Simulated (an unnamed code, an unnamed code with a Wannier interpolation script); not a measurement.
## G0W0 band structure of CaSnO3 (R-3)

Aim: the G0W0 bands of CaSnO3 (R-3) along the symmetry lines, with the gap off the mesh.

Program: the unnamed code. Level of theory: LDA, Wannier functions and G0W0, plane waves, PAW. Results are calculated unless marked as measured.

This is a report of a sequence of runs, with most program output left out.

### Step 1. Set-up

It takes space group R-3 (No. 148, trigonal). Conventional cell: a = 5.487 Å, b = 5.487 Å, c = 15.287 Å, α = 90.00°, β = 90.00°, γ = 120.00°. Ca has 6 O at 2.28 to 2.44 Å nearest. Nearest to Sn lie 6 O at 2.06 to 2.12 Å. Nearest to O lie 2 Sn at 2.06 to 2.12 Å and 2 Ca at 2.28 to 2.44 Å. Farther neighbours and most contacts between anions are not listed.

Geometry: measured cell, ions relaxed with LDA. The runs that relaxed it are not among those shown. The default PAW set here is soft_2. Its files were made with PBE.

### Step 2. LDA bands

The cheap functional maps the bands first; the places of the edges decide which points the dearer methods must see.

This step: DFT, LDA, plane waves, PAW.

File input.yaml:

```yaml
crystal:
  lattice:
    - [2.7435189152, 1.5839713842, 5.0955018022]
    - [-2.7435189152, 1.5839713842, 5.0955018022]
    - [0.0, -3.1679427685, 5.0955018022]
  atoms:
    - { symbol: Ca, position: [0.6382321708, 0.6382321708, 0.6382321708] }
    - { symbol: Ca, position: [0.3617678292, 0.3617678292, 0.3617678292] }
    - { symbol: Sn, position: [0.8458427573, 0.8458427573, 0.8458427573] }
    - { symbol: Sn, position: [0.1541572427, 0.1541572427, 0.1541572427] }
    - { symbol: O, position: [0.7909799482, 0.0357120763, 0.4445646786] }
    - { symbol: O, position: [0.0357120763, 0.4445646786, 0.7909799482] }
    - { symbol: O, position: [0.4445646786, 0.7909799482, 0.0357120763] }
    - { symbol: O, position: [0.2090200518, 0.9642879237, 0.5554353214] }
    - { symbol: O, position: [0.9642879237, 0.5554353214, 0.2090200518] }
    - { symbol: O, position: [0.5554353214, 0.2090200518, 0.9642879237] }
kpoints:
  mp_grid: { grid: [4, 4, 4] }
  band_path:
    path:
      - [[0.0, 0.0, 0.0], [-0.5, -0.5, -0.5], [-0.5, -0.23108797, -0.76891203]]
      - [[-0.23108797, 0.23108797, -0.5], [0.0, 0.0, -0.5], [0.0, 0.0, 0.0], [0.0, 0.36554398, -0.36554398]]
      - [[-0.36554398, 0.0, -0.63445602], [-0.5, 0.0, -0.5], [0.0, 0.0, 0.0]]
    npoints: 10
hamiltonian:
  xc: lda
scf:
  occupations: { method: fermi_dirac, width: 0.02 }
  n_extra_bands: 70
output:
  eigenvalues: true
  fatbands: true
  write_density: true
  write_potential: true
  elf: true
  volumetric_format: npy
```

The run is started by

```bash
$ dft run input.yaml --threads 3 --pin off --max-ram 92160MiB --backend cuda --events-out ev --progress --plain --runs-dir out --devices 1 --max-vram 13GiB
```

Run time: 23 s. Hardware: 1 × NVIDIA H100 80GB HBM3 (shared by 6 runs) with 3 threads of AMD EPYC 7R13 (Zen 3), shared host; peak memory 1 GiB.

This step gave:

| Item | Value |
| --- | --- |
| filled bands | 42 |
| gap | 3.081 eV |
| valence top at | k = (-0.300, 0.000, -0.300) |
| conduction bottom at | Γ |
| least direct gap | 3.378 eV |

The gap is indirect, with the least direct gap 0.30 eV higher.

ELF in the ac plane of the conventional cell at fractional y = 0.000, with atoms of Ca and Sn and O within 0.2 Å of it. It is the smooth field of the valence electrons, not physical close to the nuclei.

Ten even steps from '0' (0.01) to '9' (0.84), each cell a mean:
```
001466520000000
115899961000111
123888972001121
002356521111210
112100014777421
111100038978841
000000016999731
863000001353258
996147752000499
973598896200169
212797785100001
001356531110000
000000136776300
420000488689413
995000389896279
997100024541399
642476310000035
026989840000000
126878851000111
012465411111121
012110025776310
221100059989622
100000037998621
000000002443100
```
Columns run along a (5.5 Å), rows up along c (15.3 Å), edges of the conventional cell, whose origin can differ from the input's. Atoms in or near the plane, at fractional coordinates: Ca at (0.00, 0.36), Ca at (0.00, 0.64), Sn at (0.00, 0.15), Sn at (0.00, 0.85), O at (0.31, 0.24), O at (0.39, 0.58), O at (0.69, 0.76), O at (0.61, 0.42).

Electrostatic potential energy in the ac plane of the conventional cell at fractional y = 0.000, with atoms of Ca and Sn and O within 0.2 Å of it. With pseudopotentials it is smooth inside the atoms' cores, unlike the true potential.

Ten even steps from '_' (-38 eV) to '@' (14 eV), each cell a mean:
```
@@@@@@@@@@@@@@@@@@@@@@@@@@@@@@
%%%%@@##----**@@@@@@@@@@@@@@%%
##**##**::::**@@@@@@@@@@%%****
@@@@++%%@@@@@@@@@@@@@@%%**##@@
##****%%@@@@@@@@@@%%######**##
##%%@@@@@@@@@@@@@@==__..**%%%%
%%%%@@@@@@@@@@@@@@##==++%%@@%%
--++##@@@@@@@@@@@@@@@@@@%%**--
____++%%@@@@@@@@@@@@@@@@##::__
::==##%%++::::##@@@@@@@@%%++--
%%%%@@@@++..::**@@@@@@@@@@@@%%
@@@@@@@@@@%%%%@@@@@@@@@@@@@@@@
@@@@@@@@@@@@@@@@%%##%%@@@@@@@@
##%%%%@@@@@@@@%%::__::##@@%%##
..::**%%@@@@@@@@**==++%%%%==..
__..++%%@@@@@@@@@@@@@@@@##--__
++**%%@@@@@@@@@@@@@@@@@@%%##++
%%@@%%==::--%%@@@@@@@@@@@@@@@@
####%%==..--##@@@@@@@@@@@@%%##
@@##**%%%%@@@@@@@@@@@@@@##**%%
@@%%++%%@@@@@@@@@@%%##%%****@@
****##@@@@@@@@@@##::..--%%##**
@@@@@@@@@@@@@@@@%%**==##@@@@@@
@@@@@@@@@@@@@@@@@@@@@@@@@@@@@@
```
Columns run along a (5.5 Å; values clipped at the 3rd and 97th percentile), rows up along c (15.3 Å), edges of the conventional cell, whose origin can differ from the input's. Atoms in or near the plane, at fractional coordinates: Ca at (0.00, 0.36), Ca at (0.00, 0.64), Sn at (0.00, 0.15), Sn at (0.00, 0.85), O at (0.31, 0.24), O at (0.39, 0.58), O at (0.69, 0.76), O at (0.61, 0.42).

### Step 3. Wannier functions (O:2p Sn:5s Sn:5p) on 8×8×8

Localised functions give a small Hamiltonian that interpolates between mesh points at no cost.

This step: maximally localised Wannier functions, LDA, plane waves, PAW.

input.yaml, the sections that differ from step 2:

```yaml
kpoints:
  mp_grid: { grid: [4, 4, 4] }
scf:
  occupations: { method: fixed }
  n_extra_bands: 70
output:
  wannier:
    kmesh: [8, 8, 8]
    projections:
      - { species: O, l: p, shell: 2 }
      - { species: Sn, l: s, shell: 5 }
      - { species: Sn, l: p, shell: 5 }
    minimise: true
    write_hr: true
    seedname: w
    conv_tol: 1.0e-07
    max_iter: 4000
    disentanglement:
      window: [0.53, 19.71]
      frozen_window: [0.53, 13.33]
      conv_tol: 1.0e-08
# crystal, hamiltonian: as in step 2
```

Run time: 46 s. Hardware: 1 × NVIDIA H100 80GB HBM3 (shared by 6 runs) with 3 threads; peak memory 1.9 GiB; 90 s of CPU time.

Numbers from this step:

```
gauge-invariant spread     : 43.75 Å²
diagonal spread            : 0.06601 Å²
off-diagonal spread        : 3.702 Å²
total spread               : 47.52 Å²
least projectability       : 0.3843
localisation steps         : 18
disentanglement steps      : 365
r.m.s. interpolation error : 4.15e-4 eV
r.m.s. error near the gap  : 4.83e-4 eV
```

Near the gap the model misses directly solved bands by 0.5 meV r.m.s. and by 8 meV at most in the window tested. This tests the starting bands, not the corrections carried with them.

Wannier functions, by row:

| function | x (Å) | y (Å) | z (Å) | spread (Å²) | nearest atom | distance (Å) |
| --- | --- | --- | --- | --- | --- | --- |
| 1 | 2.112 | -0.165 | 6.372 | 1.051 | O5 | 0.131 |
| 2 | 1.946 | -0.103 | 6.436 | 1.03 | O5 | 0.133 |
| 3 | 2.07 | -0.117 | 6.487 | 1.215 | O5 | 0.02 |
| 4 | -1.199 | -1.746 | 6.372 | 1.051 | O6 | 0.131 |
| 5 | -1.136 | -1.734 | 6.487 | 1.215 | O6 | 0.02 |
| 6 | -1.063 | -1.633 | 6.436 | 1.03 | O6 | 0.133 |
| 7 | -0.913 | 1.912 | 6.372 | 1.051 | O7 | 0.131 |
| 8 | -0.934 | 1.851 | 6.487 | 1.215 | O7 | 0.02 |
| 9 | -0.883 | 1.737 | 6.436 | 1.03 | O7 | 0.133 |
| 10 | -2.112 | 0.165 | 8.915 | 1.051 | O8 | 0.131 |
| 11 | -1.946 | 0.103 | 8.85 | 1.03 | O8 | 0.133 |
| 12 | -2.07 | 0.117 | 8.799 | 1.215 | O8 | 0.02 |
| 13 | 1.199 | 1.746 | 8.915 | 1.051 | O9 | 0.131 |
| 14 | 1.136 | 1.734 | 8.799 | 1.215 | O9 | 0.02 |
| 15 | 1.063 | 1.633 | 8.85 | 1.03 | O9 | 0.133 |
| 16 | 0.913 | -1.912 | 8.915 | 1.051 | O10 | 0.131 |
| 17 | 0.934 | -1.851 | 8.799 | 1.215 | O10 | 0.02 |
| 18 | 0.883 | -1.737 | 8.85 | 1.03 | O10 | 0.133 |
| 19 | -0.62 | 0.501 | 12.97 | 3.315 | Sn3 | 0.798 |
| 20 | 0.62 | -0.501 | 2.312 | 3.315 | Sn4 | 0.798 |
| 21 | 0 | 0 | 13.78 | 3.923 | Sn3 | 0.854 |
| 22 | 0.743 | 0.286 | 12.97 | 3.315 | Sn3 | 0.798 |
| 23 | -0.124 | -0.787 | 12.97 | 3.315 | Sn3 | 0.798 |
| 24 | 0 | 0 | 1.503 | 3.923 | Sn4 | 0.854 |
| 25 | -0.743 | -0.286 | 2.312 | 3.315 | Sn4 | 0.798 |
| 26 | 0.124 | 0.787 | 2.312 | 3.315 | Sn4 | 0.798 |

Frozen up to 6.08 eV; above it the model need not follow the bands. Electronic bands along the path, in eV, zero at the valence-band top:

| point | band 39 | band 40 | band 41 | band 42 | band 43 | band 44 | band 45 | band 46 |
| --- | --- | --- | --- | --- | --- | --- | --- | --- |
| Γ | -0.34 | -0.34 | -0.30 | -0.30 | 3.08 | 6.25 | 7.72 | 9.94 |
| halfway | -0.33 | -0.33 | -0.17 | -0.17 | 3.74 | 6.06 | 7.26 | 9.72 |
| T | -0.28 | -0.28 | -0.10 | -0.10 | 4.44 | 6.03 | 6.69 | 9.58 |
| halfway | -0.47 | -0.34 | -0.08 | -0.03 | 4.67 | 5.99 | 7.02 | 8.88 |
| H2 | -0.37 | -0.32 | -0.26 | -0.11 | 5.17 | 5.48 | 7.54 | 8.11 |
| jump to H0 | -0.37 | -0.32 | -0.26 | -0.11 | 5.17 | 5.48 | 7.54 | 8.11 |
| halfway | -0.39 | -0.32 | -0.17 | -0.04 | 5.14 | 5.55 | 7.55 | 8.17 |
| L | -0.30 | -0.27 | -0.26 | -0.13 | 5.10 | 5.62 | 7.69 | 8.12 |
| halfway | -0.40 | -0.28 | -0.26 | -0.13 | 4.03 | 6.04 | 8.16 | 8.64 |
| Γ | -0.34 | -0.34 | -0.30 | -0.30 | 3.08 | 6.25 | 7.72 | 9.94 |
| halfway | -0.38 | -0.30 | -0.14 | -0.07 | 4.32 | 5.99 | 8.16 | 8.42 |
| S0 | -0.36 | -0.26 | -0.22 | -0.14 | 5.24 | 5.39 | 7.53 | 8.00 |
| jump to S2 | -0.36 | -0.26 | -0.22 | -0.14 | 5.24 | 5.39 | 7.53 | 8.00 |
| halfway | -0.45 | -0.37 | -0.21 | -0.19 | 5.04 | 5.51 | 7.54 | 8.24 |
| F | -0.50 | -0.45 | -0.22 | -0.21 | 4.96 | 5.55 | 7.69 | 8.33 |
| halfway | -0.51 | -0.35 | -0.17 | -0.03 | 4.10 | 6.06 | 7.80 | 8.69 |
| Γ | -0.34 | -0.34 | -0.30 | -0.30 | 3.08 | 6.25 | 7.72 | 9.94 |

The same for Kohn-Sham, solved directly:

| point | band 39 | band 40 | band 41 | band 42 | band 43 | band 44 | band 45 | band 46 |
| --- | --- | --- | --- | --- | --- | --- | --- | --- |
| Γ | -0.34 | -0.34 | -0.30 | -0.30 | 3.08 | 6.25 | 6.75 | 7.07 |
| T | -0.28 | -0.28 | -0.10 | -0.10 | 4.44 | 6.03 | 6.61 | 7.28 |
| H2 | -0.37 | -0.32 | -0.26 | -0.11 | 5.18 | 5.48 | 6.41 | 6.70 |
| H0 | -0.37 | -0.32 | -0.26 | -0.11 | 5.18 | 5.48 | 6.41 | 6.70 |
| L | -0.30 | -0.27 | -0.26 | -0.13 | 5.10 | 5.62 | 6.60 | 6.75 |
| Γ | -0.34 | -0.34 | -0.30 | -0.30 | 3.08 | 6.25 | 6.75 | 7.07 |
| S0 | -0.36 | -0.26 | -0.22 | -0.14 | 5.24 | 5.39 | 6.29 | 6.71 |
| S2 | -0.36 | -0.26 | -0.22 | -0.14 | 5.24 | 5.39 | 6.29 | 6.71 |
| F | -0.50 | -0.45 | -0.22 | -0.21 | 4.96 | 5.55 | 6.31 | 6.80 |
| Γ | -0.34 | -0.34 | -0.30 | -0.30 | 3.08 | 6.25 | 6.75 | 7.07 |

### Step 4. G0W0 at every point of the mesh: 4×4×4 mesh, 554 empty bands, screening to 150 eV

Now the one-shot GW correction: screening in the RPA, then the self-energy of the levels asked for.

This step: G0W0 on LDA, plane waves, PAW.

input.yaml, the sections that differ from step 3:

```yaml
scf:
  occupations: { method: fixed }
gw:
  n_empty_bands: 554
  ecut_chi: 150.0
  qp_bands: [v18, c2]
  screening: { model: contour_deformation }
# crystal, kpoints, hamiltonian: as in step 3
# output: removed
```

Run time: 5.8 min. Hardware: 1 × NVIDIA H100 80GB HBM3 (shared by 6 runs) with 3 threads; peak memory 1.9 GiB; 11 min of CPU time.

Numbers from this step:

| Property | Result |
| --- | --- |
| bands summed | 596 |
| RPA ε∞ on this mesh (eigenvalues) | 3.559, 3.927, 3.927 |
| plane waves in the screening matrix | 551 |
| q-points in the mesh | 64 |
| G0W0 gap on the mesh | 4.904 eV |
| k of the valence top | 0, 0.25, 0.25 |
| k of the conduction bottom | 0, 0, 0 |
| starting gap on the mesh | 3.102 eV |
| Z at the valence top | 0.7533 |
| Z at the conduction bottom | 0.8190 |
| least direct G0W0 gap on the computed points | 5.163 eV |

The gap on the mesh goes from 3.10 eV to 4.90 eV, a correction of +1.80 eV. Between the two edge states, bare exchange in place of the xc potential would open the gap by 9.64 eV, and correlation takes back 7.84 eV. The start differs from the 3.08 eV found before because this mesh misses an edge.

### Step 5. Interpolating the corrections

A script adds the corrections, carried to the Wannier functions and back, to the LDA levels, along the path and on a 13×13×13 mesh.

* G0W0 gap over the zone: 4.874 eV
* conduction bottom at: Γ
* starting gap over the zone: 3.073 eV
* least direct G0W0 gap: 5.163 eV
* G0W0 gap on the mesh: 4.904 eV
* valence width, start: 6.582 eV
* valence width, G0W0: 6.579 eV
* gap by a rigid shift: 4.875 eV

Levels solved directly plus the interpolated quasiparticle correction. Limits: finite bands, cutoff and mesh; no spin-orbit coupling. The quasiparticle bands at the labelled points (eV, zero at the valence-band top of each set):

| point | band 39 | band 40 | band 41 | band 42 | band 43 |
| --- | --- | --- | --- | --- | --- |
| Γ | -0.34 | -0.33 | -0.28 | -0.28 | 4.89 |
| halfway | -0.32 | -0.32 | -0.14 | -0.14 | 5.64 |
| T | -0.27 | -0.27 | -0.09 | -0.09 | 6.51 |
| halfway | -0.47 | -0.35 | -0.07 | -0.02 | 6.83 |
| H2 | -0.38 | -0.36 | -0.25 | -0.14 | 7.45 |
| jump to H0 | -0.38 | -0.36 | -0.25 | -0.14 | 7.45 |
| halfway | -0.41 | -0.31 | -0.18 | -0.04 | 7.36 |
| L | -0.33 | -0.30 | -0.24 | -0.16 | 7.28 |
| halfway | -0.41 | -0.28 | -0.24 | -0.11 | 5.97 |
| Γ | -0.34 | -0.33 | -0.28 | -0.28 | 4.89 |
| halfway | -0.36 | -0.33 | -0.11 | -0.07 | 6.33 |
| S0 | -0.38 | -0.26 | -0.24 | -0.16 | 7.53 |
| jump to S2 | -0.38 | -0.26 | -0.24 | -0.16 | 7.53 |
| halfway | -0.48 | -0.37 | -0.23 | -0.22 | 7.31 |
| F | -0.53 | -0.46 | -0.27 | -0.22 | 7.22 |
| halfway | -0.50 | -0.34 | -0.18 | -0.02 | 6.09 |
| Γ | -0.34 | -0.33 | -0.28 | -0.28 | 4.89 |

The same for LDA:

| point | band 39 | band 40 | band 41 | band 42 | band 43 |
| --- | --- | --- | --- | --- | --- |
| Γ | -0.34 | -0.34 | -0.30 | -0.30 | 3.08 |
| T | -0.28 | -0.28 | -0.10 | -0.10 | 4.44 |
| H2 | -0.37 | -0.32 | -0.26 | -0.11 | 5.18 |
| H0 | -0.37 | -0.32 | -0.26 | -0.11 | 5.18 |
| L | -0.30 | -0.27 | -0.26 | -0.13 | 5.10 |
| Γ | -0.34 | -0.34 | -0.30 | -0.30 | 3.08 |
| S0 | -0.36 | -0.26 | -0.22 | -0.14 | 5.24 |
| S2 | -0.36 | -0.26 | -0.22 | -0.14 | 5.24 |
| F | -0.50 | -0.45 | -0.22 | -0.21 | 4.96 |
| Γ | -0.34 | -0.34 | -0.30 | -0.30 | 3.08 |

The density of states has structure finer than the step of the table below, so its rows give means over 0.5 eV, whole bins alone (the curve runs from -8 to 7.8 eV). Peaks (eV: height): G0W0 -5.90: 2.97, -5.10: 3.92, -3.30: 7.40, -0.30: 15.9, 7.20: 2.10; LDA -5.90: 2.96, -5.10: 3.67, -3.30: 7.29, -0.70: 16.8, 5.70: 2.82, 7.60: 3.09.

Wannier model on a dense mesh, Gaussian width 0.15 eV. Limits: finite bands, cutoff and mesh; no spin-orbit coupling. The density of states by energy, zero at the valence-band top of each set; means over each step; values in states/eV/cell:

| energy (eV) | G0W0 | LDA |
| --- | --- | --- |
| -7.5 | 0 | 0 |
| -7.0 | 0.00657 | 0.00786 |
| -6.5 | 0.911 | 0.968 |
| -6.0 | 2.41 | 2.43 |
| -5.5 | 1.57 | 1.38 |
| -5.0 | 2.74 | 2.75 |
| -4.5 | 0.405 | 0.468 |
| -4.0 | 3.07 | 2.44 |
| -3.5 | 5.74 | 5.08 |
| -3.0 | 5.78 | 6.29 |
| -2.5 | 4.26 | 4.43 |
| -2.0 | 4.62 | 4.18 |
| -1.5 | 6.53 | 6.31 |
| -1.0 | 11.5 | 11.5 |
| -0.5 | 14.9 | 16.0 |
| 0.0 | 7.55 | 7.77 |
| 0.5 | 0.0204 | 0.0217 |
| 1.0 | 0 | 0 |
| 1.5 | 0 | 0 |
| 2.0 | 0 | 0 |
| 2.5 | 0 | 0 |
| 3.0 | 0 | 0.0283 |
| 3.5 | 0 | 0.201 |
| 4.0 | 0 | 0.506 |
| 4.5 | 8.1e-4 | 1.23 |
| 5.0 | 0.0681 | 1.92 |
| 5.5 | 0.217 | 1.89 |
| 6.0 | 0.422 | 2.15 |
| 6.5 | 0.851 | 0.119 |
| 7.0 | 1.56 | 0.477 |
| 7.5 | 1.13 | 2.30 |

Corrections by starting level (eV, on the run's own energy scale, so only their differences matter):

| start | correction |
| --- | --- |
| -6.55 | −0.77 |
| -5.05 | −0.80 |
| -3.69 | −0.84 |
| -3.20 | −0.88 |
| -2.85 | −0.89 |
| -2.30 | −0.84 |
| -1.54 | −0.83 |
| -1.19 | −0.95 |
| -0.92 | −0.86 |
| -0.74 | −0.78 |
| -0.60 | −0.76 |
| -0.35 | −0.78 |
| -0.26 | −0.76 |
| -0.10 | −0.79 |
| -0.01 | −0.79 |
| 3.10 | +1.03 |
| 4.46 | +1.30 |
| 6.06 | +1.58 |

### Step 6. LDA+SOC bands, for comparison

Spin-orbit coupling can split or shift the edges; a non-collinear run measures by how much.

This step: DFT, LDA with spin-orbit coupling, plane waves, PAW.

Changes to input.yaml since step 4:

```diff
@@ -18,2 +18,8 @@
   mp_grid: { grid: [4, 4, 4] }
+  band_path:
+    path:
+      - [[0.0, 0.0, 0.0], [-0.5, -0.5, -0.5], [-0.5, -0.23108797, -0.76891203]]
+      - [[-0.23108797, 0.23108797, -0.5], [0.0, 0.0, -0.5], [0.0, 0.0, 0.0], [0.0, 0.36554398, -0.36554398]]
+      - [[-0.36554398, 0.0, -0.63445602], [-0.5, 0.0, -0.5], [0.0, 0.0, 0.0]]
+    npoints: 10
 hamiltonian:
@@ -21,7 +27,8 @@
 scf:
-  occupations: { method: fixed }
-gw:
-  n_empty_bands: 554
-  ecut_chi: 150.0
-  qp_bands: [v18, c2]
-  screening: { model: contour_deformation }
+  occupations: { method: fermi_dirac, width: 0.02 }
+  n_extra_bands: 14
+magnetization:
+  noncollinear: true
+  spin_orbit: true
+output:
+  eigenvalues: true
```

It took 12 s on 1 × NVIDIA H100 80GB HBM3 (shared by 6 runs) with 3 threads; peak memory 1.6 GiB; 26 s of CPU time.

This step gave:

```yaml
filled_bands: 84
gap: 3.084 eV
valence_top_at: k = (-0.300, 0.000, -0.300)
conduction_bottom_at: Γ
least_direct_gap: 3.372 eV
```

The gap is that of LDA.

The electronic bands at the labelled points (eV, zero at the top of the highest nominally filled band):

| point | band 81 | band 82 | band 83 | band 84 | band 85 | band 86 | band 87 | band 88 |
| --- | --- | --- | --- | --- | --- | --- | --- | --- |
| Γ | -0.30 | -0.30 | -0.29 | -0.29 | 3.08 | 3.08 | 6.25 | 6.25 |
| halfway | -0.17 | -0.17 | -0.16 | -0.16 | 3.74 | 3.74 | 6.07 | 6.07 |
| T | -0.11 | -0.11 | -0.10 | -0.10 | 4.44 | 4.44 | 6.03 | 6.03 |
| halfway | -0.08 | -0.08 | -0.03 | -0.03 | 4.67 | 4.67 | 5.99 | 5.99 |
| H2 | -0.26 | -0.26 | -0.11 | -0.11 | 5.18 | 5.18 | 5.48 | 5.48 |
| jump to H0 | -0.26 | -0.26 | -0.11 | -0.11 | 5.18 | 5.18 | 5.48 | 5.48 |
| halfway | -0.17 | -0.17 | -0.04 | -0.04 | 5.14 | 5.14 | 5.55 | 5.55 |
| L | -0.26 | -0.26 | -0.13 | -0.13 | 5.10 | 5.10 | 5.62 | 5.62 |
| halfway | -0.26 | -0.26 | -0.13 | -0.13 | 4.03 | 4.03 | 6.04 | 6.04 |
| Γ | -0.30 | -0.30 | -0.29 | -0.29 | 3.08 | 3.08 | 6.25 | 6.25 |
| halfway | -0.14 | -0.14 | -0.07 | -0.07 | 4.32 | 4.32 | 5.99 | 5.99 |
| S0 | -0.22 | -0.22 | -0.14 | -0.14 | 5.25 | 5.25 | 5.39 | 5.39 |
| jump to S2 | -0.22 | -0.22 | -0.14 | -0.14 | 5.25 | 5.25 | 5.39 | 5.39 |
| halfway | -0.21 | -0.21 | -0.19 | -0.19 | 5.05 | 5.05 | 5.51 | 5.51 |
| F | -0.22 | -0.22 | -0.21 | -0.21 | 4.96 | 4.96 | 5.55 | 5.55 |
| halfway | -0.17 | -0.17 | -0.03 | -0.03 | 4.10 | 4.10 | 6.06 | 6.06 |
| Γ | -0.30 | -0.30 | -0.29 | -0.29 | 3.08 | 3.08 | 6.25 | 6.25 |

### Step 7. Results

* LDA gap: 3.07 eV
* G0W0 gap over the zone: 4.87 eV, indirect
* least direct G0W0 gap, in the model: 5.16 eV
* with the spin-orbit change: 4.88 eV
* GW settings: 4×4×4 mesh, 554 empty bands, screening to 150 eV
* known limits: not at the basis limit; no spin-orbit coupling

In words: The Wannier model follows the LDA bands to under 1 meV r.m.s. near the gap. The G0W0 gap over the zone is 4.87 eV, indirect, from k = (0.393, 0.254, 0.022) to Γ; on the mesh alone it is 4.90 eV, and a rigid shift of the LDA bands would give 4.87 eV. The valence width in the model goes from 6.58 eV to 6.58 eV. LDA+SOC gives a gap of 3.08 eV on the same path, a spin-orbit change of +0.003 eV that would bring the G0W0 gap to 4.88 eV. Bands and cutoff are finite, so the gap is not at the basis limit. The miss can reach some tenths of an eV and take either sign; the mesh is an error of its own. Above the frozen window of the model the interpolated levels need not meet the computed ones, even at points of the mesh.

[Paths, hosts, dates, memory and timing lines, banners, echoed tables and standing remarks are left out of the program output.]

[Logs are printed without paths, hosts, clocks, repeated set-up lines and the standing remarks that a program may print on its own settings, such as how far it seeks lower states.]

[Runs of the session that timed out or met a known fault of the program may be left out.]

[Hosts, paths, dates, database ids (printed as entryN), source tags and the programs' standing remarks are cut or masked in the printed files.]
